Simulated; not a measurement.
## NiO: checking a spin model with pencil and paper

The couplings of NiO come from one DFT run. What ordering temperature do they give in mean field, and can the program's values be reproduced by hand?

Main program and level: unnamed code; PBE with U = 6 eV on Ni d; plane-wave spin-polarised DFT, collinear, default PAW files, exchange couplings from one run's states.

**Measured values to reproduce.**

For NiO, rock salt (literature value), “On the Elastic Anisotropy of the Entropy-Stabilized Oxide (Mg, Co, Ni, Cu, Zn)O” (2020, arxiv:2004.06613) quotes earlier work: ordering temperature (Neel temperature) 525 K [literature value quoted in the paper's theory part].

In doubt: couplings from runs with rigid moments are approximate, which bears on exchange couplings and what follows from them.

### Step 1. Set-up

It takes space group Fm-3m (No. 225, cubic). The conventional cell has a = 4.172 Å, b = 4.172 Å, c = 4.172 Å, α = 90.00°, β = 90.00°, γ = 90.00°. Nearest to Ni lie 6 O at 2.09 Å. Nearest to O lie 6 Ni at 2.09 Å. Farther neighbours and most contacts between anions are not listed.

### Step 2. Given

File input.yaml:

```yaml
crystal:
  lattice:
    - [0.0, 2.0859016414, 2.0859016414]
    - [2.0859016414, 0.0, 2.0859016414]
    - [4.1718032828, 4.1718032828, 0.0]
  atoms:
    - { symbol: Ni, position: [0.0, 0.0, 0.0], spin: 1.7 }
    - { symbol: Ni, position: [0.0, 0.0, 0.5], spin: -1.7 }
    - { symbol: O, position: [0.5, 0.5, 0.25] }
    - { symbol: O, position: [0.5, 0.5, 0.75] }
magnetization:
  spin_polarized: true
kpoints:
  mp_grid: { grid: [12, 12, 6] }
  band_path:
    path:
      - [0.0, 0.0, 0.0]
      - [0.0, 0.0, -0.5]
      - [0.3125, 0.625, 0.125]
      - [0.3125, 0.6875, 0.5]
      - [0.5, 0.5, 0.5]
      - [0.0, 0.0, 0.0]
      - [0.34375, 0.6875, 0.6875]
    npoints: 11
hamiltonian:
  xc: pbe
  hubbard: { sites: [{ species: Ni, l: d, u_eff: 6.0 }] }
scf:
  occupations: { method: fermi_dirac, width: 0.1 }
  lower_state_search: "off"
output:
  write_bands: true
  eigenstates:
    nscf_kmesh: { grid: [14, 14, 7] }
    top_band: c48
    exchange_couplings: { magnetic: [{ species: Ni }] }
checkpoint:
  read: ground.run
```

Command:

```console
dft run input.yaml --threads 2 --pin off --max-ram 5120MiB --backend cpu --events-out ev --progress --plain --runs-dir out
```

Numbers of over 12 decimals in the logs are rounded to 6 here.

Log:

```text
[...]
k-point 1 ↑: bands = [... 20 lower, 11.8226, 11.8226, 12.6337, 12.6337, 16.8123, 17.2808, 17.2808, 20.1680, ... 3 higher]
  k-point 2 ↑: bands = [... 20 lower, 11.5879, 11.5879, 12.9843, 12.9843, 17.1740, 17.1740, 17.9348, 19.8722, ... 3 higher]
  k-point 97 ↓: bands = [... 20 lower, 10.9677, 11.1598, 11.8877, 12.1933, 17.1428, 17.3001, 23.3763, 23.5802, ... 3 higher]
Occupation matrices written to <dir>
[key lines of the parts left out:]
SCF converged after 2 iterations
Magnetization: 0.0000 μB (24.0000 up, 24.0000 down)
Free energy (F): -12809.606814 eV
Fermi energy:    14.779132 eV
```

Wall time 12 min (2 threads of Intel Xeon 6975P-C (Granite Rapids), shared host); peak memory 1.8 GiB.

This run about the antiferromagnetic state, at constrained moments, gave the couplings below. The convention is E = −Σ J_ij e_i·e_j over ordered pairs of unit vectors, so every pair counts twice and J > 0 favours parallel moments. The Ni atoms that carry the moments see the same couplings, so one of them stands for all; s is +1 for neighbours whose moment is parallel in this state and −1 for opposed ones.

```csv
distance (Å),neighbours z,s,J (meV)
2.95,6,+1,0.639
2.95,6,-1,0.426
4.17,6,-1,-8.42
5.11,12,+1,0.0104
5.11,12,-1,0.0129
5.90,12,+1,-0.222
```

Shells beyond 5.90 Å are left out: from this cut on the running sum stays, over the next shells, within 2.5 % of the sum out to 8.8 Å, so closeness to the program's value is partly built in; the exercise shows the formula.

### Step 3. The molecular field

In mean field each spin sees h = 2 J₀ m along its own direction, with J₀ = Σ z s J (the 2 comes from counting each pair twice). For classical unit spins m = coth x − 1/x with x = h/k_BT, which is x/3 for small x, so order sets in at k_BT = 2 J₀/3.

| distance (Å) | z × s × J | term (meV) | running J₀ (meV) | 2 J₀/3k_B (K) |
| --- | --- | --- | --- | --- |
| 2.95 | 6 × (+1) × (0.639) | 3.83 | 3.83 | 29.7 |
| 2.95 | 6 × (-1) × (0.426) | -2.56 | 1.28 | 9.89 |
| 4.17 | 6 × (-1) × (-8.42) | 50.5 | 51.8 | 401 |
| 5.11 | 12 × (+1) × (0.0104) | 0.125 | 51.9 | 402 |
| 5.11 | 12 × (-1) × (0.0129) | -0.155 | 51.8 | 401 |
| 5.90 | 12 × (+1) × (-0.222) | -2.66 | 49.1 | 380 |

With k_B = 0.08617 meV/K: T = 2 × 49.10 / (3 × 0.08617) = 380 K. The program, summing all shells, gives 387 K.

### Step 4. Energies of other orders

The energy of a collinear order is −Σ z s J a spin, with the signs s of that order. Summed by program over every pair out to 8.8 Å, against the free energies of self-consistent runs at a smearing of 0.1 eV (meV a magnetic atom, above «antiferro q=(0,0,1/2) +−»; q in fractions of the reciprocal vectors of the smallest cell):

| typed order | from the couplings | self-consistent | largest moment (μB) |
| --- | --- | --- | --- |
| ferro + | 96.2 | 105 | 1.72 |
| antiferro q=(0,1/2,1/2) +− | 104 | 115 | 1.72 |

### Step 5. Outcome

| Quantity | Value |
| --- | --- |
| J₀ from the table | 49.1 meV |
| mean-field temperature by hand | 380 K |
| mean-field temperature of the program | 387 K |

The table gives J₀ = 49.1 meV and a mean-field temperature of 380 K, 1.8 % from the program's value. Summed by distance, the neighbours at 4.17 Å support the order most, with 50.5 meV. The negative terms, 3 of 6, work against the order and lower J₀ by 5.37 meV together. The couplings miss the energies of the other orders by up to 9 %; leaving out the last 1 Å of pairs moves the sums by up to 0.132 meV. Fluctuations lower the estimate: 277 K by Tyablikov, against 387 K in mean field. Possible causes of the miss against experiment: the U used is a customary value; classical spins order lower than quantum ones.

**Limits.** The temperatures are classical; the common factor (S+1)/S = 2 would raise each of them, so which level comes nearest to experiment can rest on a cancellation. Couplings at another state differ pair by pair by 26 % of their summed size (both at rigid moments); this tests the other formula, not the couplings tabled. In sibling runs with other settings (the kind of rotation and doping; 7 of 7 at rigid moments) the mean-field temperature, where this order stays the lowest by its couplings, runs from 328 to 400 K; it is not, or not firmly, in 5 (-0.2 electrons a cell, -0.5 electrons a cell, +0.5 electrons a cell and -1 electrons a cell, among others). This exercise is set only for crystals whose listed pairs give the program's mean-field value within 4 %, so that agreement is no test of the method. Temperatures are for classical spins of fixed length. The cell is a database entry; whether it is the phase that this substance takes at low temperature was not checked, so the results belong to this structure alone. Left out of this account: 4 Monte Carlo runs that failed a check (kept pairs that miss the full mean field or do not join the spins in all directions, a cold end out of equilibrium, or a doubtful anisotropy). The program's own search for lower states was off in the run that this rests on.

Computed beside measured:

| quantity | measured | mean field, by hand | Tyablikov |
| --- | --- | --- | --- |
| ordering temperature (K) | 525 | 380 (-27.6 %) | 277 (-47.2 %) |

Measured values from arxiv:2004.06613 (2020).

Verdict: For the ordering temperature, of the levels listed nearest comes mean field, by hand (-27.6 %) and farthest Tyablikov (-47.2 %). No cell relaxation is part of this session.

[Logs and program files are shortened in this print: banners, set-up blocks, solver, clock and traceback lines can be left out without a mark of their own.]

[Logs are printed without paths, hosts, clocks, repeated set-up lines and the standing remarks that a program may print on its own settings, such as how far it seeks lower states.]

[Hosts, paths, dates, database ids (printed as entryN), source tags and the programs' standing remarks are cut or masked in the printed files.]

[Where a cell is said to come from a database of computed structures, the database is the Materials Project.]
